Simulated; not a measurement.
# V_O (site 1) (0) in a 80-atom cell of CaAl2SiO6 (C2), part 3 of 3

One charge state (0) of a vacancy in CaAl2SiO6 (C2), run in a cell of 80 host atoms with 1 O taken out.

Plane-wave PAW DFT, PBEsol; relaxation and single points of a defect supercell.

So far. Step 3 (Single point on the relaxed structure): Under PBEsol at the first k-point of a 2×2×2 shifted mesh, the highest filled state is spread over 7 of 79 atoms, and the lowest empty one, 3.28 eV above it, is spread over 70 of 79 atoms.

### 4. A twin run

Level of this step: plane-wave PAW DFT, PBEsol; relaxation of a defect supercell at fixed charge, one choice changed; PAW set soft_1.

The first relaxation is repeated from undisplaced atoms, with a change in its input.

Contents of q0.try0/input.yaml:

```yaml
crystal:
  lattice:
    - [-1.45684104, 8.62266297, 5.07281174]
    - [8.16835368, 0.0, 5.08653488]
    - [9.62519472, 8.62266297, 0.01372314]
  atoms:
    - { symbol: Ca, position: [0.34408007, 0.65591993, 0.34408007] }
    - { symbol: Ca, position: [0.34408007, 0.65591993, 0.84408007] }
    - { symbol: Ca, position: [0.84408007, 0.15591993, 0.34408007] }
[... 7 atom lines left out ...]
    - { symbol: Al, position: [0.78875168, 0.17362881, 0.11146309] }
[... 9 atom lines left out ...]
    - { symbol: Al, position: [0.20509845, 0.29490155, 0.20509845] }
[... 1 atom line left out ...]
    - { symbol: Al, position: [0.70509845, 0.79490155, 0.20509845] }
[... 18 atom lines left out ...]
    - { symbol: O, position: [0.17532532, 0.54854962, 0.80954356] }
[... 4 atom lines left out ...]
    - { symbol: O, position: [0.574225, 0.56240681, 0.34225747] }
[... 4 atom lines left out ...]
    - { symbol: O, position: [0.51263159, 0.41233913, 0.71563024] }
[... 5 atom lines left out ...]
    - { symbol: O, position: [0.40626962, 0.211244, 0.67608095] }
[... 3 atom lines left out ...]
    - { symbol: O, position: [0.03524197, 0.40859294, 0.73051285] }
[... 7 atom lines left out ...]
    - { symbol: O, position: [0.17608095, 0.20640544, 0.90626962] }
[... 3 atom lines left out ...]
    - { symbol: O, position: [0.23051285, 0.32565224, 0.53524197] }
[... 3 atom lines left out ...]
    - { symbol: O, position: [0.45349775, 0.78216538, 0.57278592] }
[... 1 atom line left out ...]
    - { symbol: O, position: [0.95349775, 0.28216538, 0.57278592] }
  supercell: [1, 1, 1]
  defects: [{ vacancy: 33 }]
basis:
  ecutwfc: 420
  xc_grid: 2
hamiltonian:
  xc: pbesol
  pseudopotentials: { kind: paw, paw: { folder: soft_1 }, xc_functional: pbe }
kpoints:
  mp_grid: { grid: [1, 1, 1], shift: [0.25, 0.25, 0.25] }
scf:
  occupations: { method: fermi_dirac, width: 0.01 }
  max_iter: 80
output:
  forces: true
  charged_corrections:
    epsilon: [[3.17, 0.0, 0.05], [0.0, 3.19, 0.0], [0.05, 0.0, 3.27]]
    static_epsilon: [9.52, 8.94, 9.96]
    defect_position: [0.342257, 0.521111, 0.574225]
relax:
  f_tol: 0.02
  max_steps: 40
  escape_saddle: false
```

On the command line:

```console
$ dft run input.yaml --threads 4 --pin off --max-ram 7536MiB --backend cpu --events-out ev --progress --plain --runs-dir out
```

Numbers of over 12 decimals in the logs are rounded to 6 here.

The log of the run:

```text
[...]
Crystal: 79 atoms, lattice volume = 842.379 Å³
Basis set: ecut = 420 eV, 16435 PW (Γ), exchange–correlation on 144×144×180 points (8 copies of the dense FFT grid, shifted against one another)
Bands: 300, of which v1, the nominal top of the filled ones, is band 221 counted from 1 (220 counted from 0)
Symmetry: 1 space group operations
[...]
k-points: 1
[...]
SCF iter   1: F=—  HF=-54229.197746 eV  |F-HF|=—  |Δ(HF+E_count)|=         —  Δρ=9.05e-2  dr2=1.04e2  ethr=3.10e-3  ⟨swp⟩=7.0  Hψ=1428  notcnv=0  defer=55
[...]
SCF iter   9: F=-54194.135819 eV  HF=-54194.135822 eV  |F-HF|=3.43e-6  |Δ(HF+E_count)|=   1.14e-6  Δρ=3.36e-5  dr2=7.41e-6  ethr=2.26e-9  ⟨swp⟩=4.0  Hψ=889  notcnv=0
SCF 1 converged in 9 iterations: F = -54194.135819 eV  dr2 = 7.41e-6
[...]
relax step   1: F+E_penalty+E_count = -54194.13581861 eV  Δ(F+E_penalty+E_count) = +0.000e0 eV  max|allowed force component| = 1.763e0 eV/Å  Δτ_max = 0.0000 Å  (9 SCF iters, dr2 threshold 1.00e-5 eV, accepted)
[...]
relax step   2: F+E_penalty+E_count = -54194.29202771 eV  Δ(F+E_penalty+E_count) = -1.562e-1 eV  max|allowed force component| = 6.135e-1 eV/Å  Δτ_max = 0.1615 Å  (5 SCF iters, dr2 threshold 1.00e-4 eV, accepted)
[...]
relax step   5: F+E_penalty+E_count = -54194.37124550 eV  Δ(F+E_penalty+E_count) = -4.374e-3 eV  max|allowed force component| = 1.378e-1 eV/Å  Δτ_max = 0.0263 Å  (7 SCF iters, dr2 threshold 6.78e-7 eV, accepted)
[...]
relax step   8: F+E_penalty+E_count = -54194.37371719 eV  Δ(F+E_penalty+E_count) = -1.205e-4 eV  max|allowed force component| = 1.119e-2 eV/Å  Δτ_max = 0.0043 Å  (5 SCF iters, accepted)
NSCF: frozen V_eff on 1 k-points
[...]
SCF converged after 5 iterations
Free energy (F): -54194.373717 eV
[...]
Internal energy: -54194.373717 eV  (E = F + TS)
E sigma→0 (E₀):  -54194.373717 eV
Fermi energy:    9.994351 eV
[...]
--- Forces (eV/Å), atoms counted from 1 ---
  atom   1  Ca    -0.00456806    -0.00470944    -0.00170616
  atom   2  Ca     0.00195855     0.00198693    -0.00054494
  [... 7 atoms left out ...]
  atom  10  Al     0.01118978     0.00127923     0.00165572
  [... 9 atoms left out ...]
  atom  20  Al    -0.00686617     0.00556615    -0.00077182
  [... 1 atom left out ...]
  atom  22  Al    -0.00047721    -0.00178349    -0.00484661
  [... 23 atoms left out ...]
  atom  46  O      0.00456288     0.00223052    -0.00265317
  [... 4 atoms left out ...]
  atom  51  O     -0.00118309    -0.00421762    -0.00000064
  [... 5 atoms left out ...]
  atom  57  O      0.00665762    -0.00280012     0.00241753
  [... 3 atoms left out ...]
  atom  61  O     -0.00046425     0.00207027     0.00455880
  [... 11 atoms left out ...]
  atom  73  O      0.00280436     0.00214176     0.00234907
  [... 3 atoms left out ...]
  atom  77  O     -0.00159855    -0.00227939    -0.00228064
[...]
max |Σ_I F_I| component: 1.14e-4 eV/Å
--- Band table (eV) ---
[...]
--- Relaxed structure (8 steps of the walk, 8 accepted, 0 SCFs on fresh bases) ---
  F+E_penalty+E_count = -54194.37371719 eV   max|allowed force component| = 1.119e-2 eV/Å
  atoms:
    - { symbol: Ca, position: [0.343320, 0.659024, 0.342515] }
    - { symbol: Ca, position: [0.343730, 0.657505, 0.839874] }
[...]
- { symbol: Al, position: [0.292033, 0.657782, 0.606543] }
[...]
- { symbol: Al, position: [0.554239, 0.453519, 0.542611] }
    [... 1 atom left out ...]
    - { symbol: Al, position: [0.202540, 0.298947, 0.705741] }
[...]
- { symbol: O, position: [0.570035, 0.560421, 0.347872] }
[...]
- { symbol: O, position: [0.512144, 0.412895, 0.714256] }
[...]
- { symbol: O, position: [0.408198, 0.219504, 0.671826] }
    [... 3 atoms left out ...]
    - { symbol: O, position: [0.028493, 0.405170, 0.735057] }
    [... 11 atoms left out ...]
    - { symbol: O, position: [0.233179, 0.333045, 0.533003] }
    [... 3 atoms left out ...]
    - { symbol: O, position: [0.452158, 0.777994, 0.572867] }
    [... 2 atoms left out ...]
```

It took 2.7 min on 4 threads of Arm Neoverse N1, shared host; peak memory 1.7 GiB.

The change under test: symmetric start. Keys that steer the run, such as step limits, occupations and the start, can differ too, as the input shows.

The steps of the relaxation:

| step | energy less that of the first step (eV) | largest force component (eV/Å) |
| --- | --- | --- |
| 1 | 0.0000 | 1.7632 |
| 2 | -0.1562 | 0.6135 |
| 3 | -0.1752 | 0.6746 |
| 4 | -0.2311 | 0.1041 |
| 5 | -0.2354 | 0.1378 |
| 6 | -0.2375 | 0.0297 |
| 7 | -0.2378 | 0.0223 |
| 8 | -0.2379 | 0.0112 |

The atoms that moved most (Å):

| atom | dx | dy | dz | length |
| --- | --- | --- | --- | --- |
| Al10 | -0.182 | -0.014 | -0.064 | 0.193 |
| Al20 | -0.049 | 0.070 | 0.039 | 0.094 |
| O73 | 0.035 | 0.004 | 0.051 | 0.062 |
| O61 | 0.026 | -0.019 | -0.052 | 0.061 |
| O57 | 0.024 | -0.020 | 0.052 | 0.060 |
| O39 | -0.035 | 0.037 | 0.026 | 0.057 |
| O46 | 0.044 | 0.012 | -0.031 | 0.055 |
| Ca5 | -0.027 | 0.014 | -0.043 | 0.053 |

With the change (symmetric start) the relaxation ends 0.000 eV below the first, level with it.

### 5. Outcome

```
charge                                                                 : 0
total moment                                                           : none, the run has no spin polarisation
energy gained in the first finished relaxation of this state as set up : 2.41 eV, from the randomly displaced start
largest displacement from the ideal sites                              : 0.19 Å
atoms nearest to the centre                                            : Al 1.57, Al 1.87, Al 2.07, Ca 2.38, O 2.46, O 2.57 Å
highest filled state at the first k-point                              : spread over 7 of 79 atoms
lowest empty state at the first k-point                                : 3.28 eV above it, spread over 70 of 79 atoms
```

In words: At charge 0 the cell relaxes by 2.41 eV from its start (a figure that depends in part on that start) in its first finished relaxation; after the last one (PBEsol) atoms stand up to 0.19 Å from the ideal sites; at the first k-point the highest filled state is spread over 7 of 79 atoms and the lowest empty one lies 3.28 eV above it. The energy fell by 2.408 eV from the randomly displaced start; against the sites as typed, Al10 ends farthest off, by 0.19 Å, once the mean shift is taken out. With the change (symmetric start) the relaxation ends 0.000 eV below the first, level with it. Keep in mind: PBEsol makes the gap too small and tends to spread out bound carriers.

[Logs are printed without paths, hosts, clocks, repeated set-up lines and the standing remarks that a program may print on its own settings, such as how far it seeks lower states.]

[Hosts, paths, dates, database ids (printed as entryN), source tags and the programs' standing remarks are cut or masked in the printed files.]

[A defect's name tells the site on which it was built; relaxed atoms can leave that site.]

[For some hosts the program warned that the k-mesh of the response run may be too coarse for force constants and the static dielectric constant; such warnings are not shown here.]
